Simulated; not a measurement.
# Cubic HfO₂: optical permittivity against volume and the pressure coefficient of the refractive index

A transparent plate under hydrostatic pressure shifts its interference fringes for two reasons: it becomes thinner, and its refractive index changes. To read the compression from the fringes, one must know the second effect. The plate here is hafnia in the cubic fluorite structure, a phase that the pure oxide takes only at high temperature and that dopants can stabilise. The calculation is for the undoped crystal.

The rows below were computed in the local density approximation (LDA), on the relaxed cell and on copies of it scaled to the stated volumes. Symmetry fixes the atomic positions in this structure. The starting structure came from the Crystallography Open Database. The permittivity $\varepsilon_\infty$ is the electronic part alone, in the long-wave limit. A further run at the volume ratio $V^*/V_0$ is kept for the test.

| quantity | symbol | value | unit | origin |
| --- | --- | --- | --- | --- |
| volume ratio of the withheld run | $V^*/V_0$ | 0.94 | – | imposed in the run |

Rows near rest (computed: unnamed code, plane waves and PAW, LDA, linear response at the zone centre, on cells relaxed at the same level):

| V/V₀ | ln(V/V₀) | P (GPa) | ε∞ | ln(ε∞ − 1) | gap on the mesh (eV) |
| --- | --- | --- | --- | --- | --- |
| 0.980 | −0.02020 | 5.957 | 5.3910 | 1.47956 | 3.709 |
| 1.000 | 0.00000 | 0.001 | 5.3952 | 1.48051 | 3.661 |
| 1.020 | 0.01980 | −5.358 | 5.4022 | 1.48210 | 3.618 |

## A student's solution (contains a mistake)

I define the exponent $n=\mathrm d\ln(\varepsilon_\infty-1)/\mathrm d\ln V$ and take it from the outer rows:

$$n=\frac{1.48210-1.47956}{0.01980-(-0.02020)}=0.0635$$

The same rows give the bulk modulus, from $\mathrm dP=-B_0\,\mathrm d\ln V$:

$$B_0=-\frac{(-5.358)-5.957}{0.01980-(-0.02020)}=282.9\ \text{GPa}$$

The refractive index $n_r$ follows the permittivity, so

$$\frac{\mathrm dn_r}{\mathrm dP}=-\frac{n(\varepsilon_\infty-1)}{B_0}=-\frac{0.0635\times(5.3952-1)}{282.9}=-9.87\times10^{-4}\ \text{GPa}^{-1}$$

## The index is the root of the permittivity

The exponent and the bulk modulus are right. The last line, however, is the pressure derivative of $\varepsilon_\infty$, not of the index. Since $n_r=\sqrt{\varepsilon_\infty}$,

$$\mathrm dn_r=\frac{\mathrm d\varepsilon_\infty}{2\sqrt{\varepsilon_\infty}},\qquad \frac{\mathrm dn_r}{n_r}=\frac12\,\frac{\mathrm d\varepsilon_\infty}{\varepsilon_\infty}$$

Units cannot reveal the slip, because the lost factor has none. The second relation can: the relative change of the index must be half that of the permittivity, and the student's value makes it more than twice as large. With the factor restored,

$$\frac{\mathrm dn_r}{\mathrm dP}=-\frac{n(\varepsilon_\infty-1)}{2\sqrt{\varepsilon_\infty}\,B_0}=-\frac{0.2791}{2\times2.323\times282.9\ \text{GPa}}=-2.12\times10^{-4}\ \text{GPa}^{-1}$$

## What a fixed polarisability expects

The Clausius-Mossotti relation treats the crystal as polarisable units in the Lorentz local field. In Gaussian units, with polarisability $\alpha$ per cell of volume $V$,

$$\frac{\varepsilon_\infty-1}{\varepsilon_\infty+2}=\frac{4\pi\alpha}{3V}$$

The logarithmic derivative of the left side is $3/(\varepsilon_\infty+2)$ times that of $\varepsilon_\infty-1$, hence

$$n=\frac{\varepsilon_\infty+2}{3}\left(\frac{\mathrm d\ln\alpha}{\mathrm d\ln V}-1\right)$$

If $\alpha$ is fixed,

$$n_{CM}=-\frac{5.3952+2}{3}=-2.47$$

This has the wrong sign. Read backwards, the rows require

$$\frac{\mathrm d\ln\alpha}{\mathrm d\ln V}=1+\frac{3\times0.0635}{5.3952+2}=1.03$$

The polarisability grows almost in step with the volume. A fixed value suits molecules or closed shells that do not overlap. In hafnia the oxygen states overlap and mix with those of hafnium, and their response depends on the room they have.

## What a single mean gap expects

The Penn picture replaces all transitions by one at a mean energy $\bar E$, so that $\varepsilon_\infty-1\approx(\hbar\omega_p/\bar E)^2$. With a fixed number of valence electrons $\omega_p^2\propto1/V$, and

$$n=-1-2\,\frac{\mathrm d\ln\bar E}{\mathrm d\ln V},\qquad \frac{\mathrm d\ln\bar E}{\mathrm d\ln V}=-\frac{0.0635+1}{2}=-0.532$$

On expansion the electrons thin out, but the square of the mean gap falls slightly faster, so $\varepsilon_\infty$ rises. An exponent of $-1/2$ would make the two effects cancel exactly.

If $\bar E$ scaled as hopping between neighbours at distance $d$, $\bar E\propto d^{-2}\propto V^{-2/3}$, then $n=1/3$. The fundamental gap on the mesh gives

$$\frac{\mathrm d\ln E_g}{\mathrm d\ln V}=\frac{\ln(3.618/3.709)}{0.01980-(-0.02020)}=-0.62$$

It is no substitute for $\bar E$, since $\varepsilon_\infty$ is set by strong transitions across the whole zone.

## Compression to 0.94 of the rest volume

The fitted power law gives

$$\varepsilon^*_{\rm fit}=1+(5.3952-1)\times0.9400^{0.0635}=5.378$$

which is a change of $-0.0172$ from rest. For fixed polarisability the full relation is solved:

$$y=\frac{5.3952-1}{(5.3952+2)\times0.9400}=0.6323,\qquad \varepsilon^*_{CM}=\frac{1+2\times0.6323}{1-0.6323}=6.159$$

The change is $+0.764$. The inverse-square rule gives

$$\varepsilon^*_{d^{-2}}=1+(5.3952-1)\times0.9400^{1/3}=5.305$$

with a change of $-0.0902$.

| quantity | estimate | reference | unit | estimate less reference |
| --- | --- | --- | --- | --- |
| ε∞ at V/V₀ = 0.94, fitted power law | 5.378 | 5.392 (a) | – | −0.014 (−0.3 %) |
| ε∞ at V/V₀ = 0.94, fixed polarisability | 6.159 | 5.392 (a) | – | +0.767 (+14.2 %) |
| ε∞ at V/V₀ = 0.94, mean gap ∝ d⁻² | 5.305 | 5.392 (a) | – | −0.087 (−1.6 %) |
| change of ε∞ from rest, fitted power law | −0.0172 | −0.00350 (a) | – | −0.0137 |

(a) Full calculation of the withheld run: unnamed code, plane waves and PAW, LDA, linear response at the zone centre, on cells relaxed at the same level.

The reference is a linear-response calculation at the same LDA level. It tests the extrapolation in volume, not the LDA.

The fitted law's miss of 0.3 % flatters it. Assuming no change at all would miss by only 0.0035, and the law overstates the change about fivefold. The cause is shown by the rows: from rest, $\varepsilon_\infty$ falls by about 0.004 on compression to 0.980 but rises by about 0.007 on expansion to 1.020. The slope is already fading under compression. Full calculations at further volumes show that it then changes sign: $\varepsilon_\infty$ has a shallow minimum near a volume ratio of 0.96 and rises again beyond it. A constant exponent cannot follow this.

The inverse-square rule has the right sign but far too large a change. A likely reason is that part of the mean gap is the energy difference between oxygen and hafnium levels, which need not scale as hopping does.

## How firm the sign is

The exponent $n$ is the small remainder of two nearly equal terms, so a modest error in either can change its sign. An error in the mean-gap exponent even enters doubled, because the gap is squared. The LDA places excitations of oxides too low. In the single-gap picture, if the mean gap were raised by the same energy at every volume, a shift of some 6 % of $\bar E$ would bring $n$ to zero. That shift lowers $\varepsilon_\infty-1$ by roughly a tenth, comparable with the usual LDA excess for oxides. The true $n$ may therefore lie below the computed one by an amount as large as $n$ itself, and the sign for the real crystal remains open.

Within the LDA, then, the index falls slightly with pressure near rest, at the rate worked above. The firmer result is that it hardly moves.

## Reading compression from fringes

Fringes between the two faces of a plate of thickness $L$ follow the optical path $n_rL$. Under hydrostatic pressure $\mathrm d\ln L=\tfrac13\,\mathrm d\ln V$, so

$$\mathrm d\ln(n_rL)=\left[\frac{n(\varepsilon_\infty-1)}{2\varepsilon_\infty}+\frac13\right]\mathrm d\ln V$$

With the computed $n$, the index term is less than a tenth of the thickness term, and the correction discussed above would make it smaller still or slightly negative. An experiment that can bear an error of about 10 % in the compression may therefore treat the index as constant. One that needs 1 % must know $n$ to about 0.01, which calls for a measured pressure coefficient at the working wavelength and for the actual dopant content.

Measured cost of this study's runs, whether or not they are used above (LDA, HfO2, 3 atoms, cutoff 420 eV), all on 4 threads of Arm Neoverse V1, shared host:

| run | k-mesh | runs | wall time |
| --- | --- | --- | --- |
| cell relaxation | 6×6×6 | 1 | 2 s |
| cell relaxation | 8×8×8 | 2 | 1.6 to 2.1 s each |
| DFPT phonons and Raman tensors | 8×8×8 | 1 | 3.1 min |
| SCF | 8×8×8 | 9 | 0.64 to 0.69 s each |
| DFPT phonons | 8×8×8 | 9 | 11 to 22 s each |
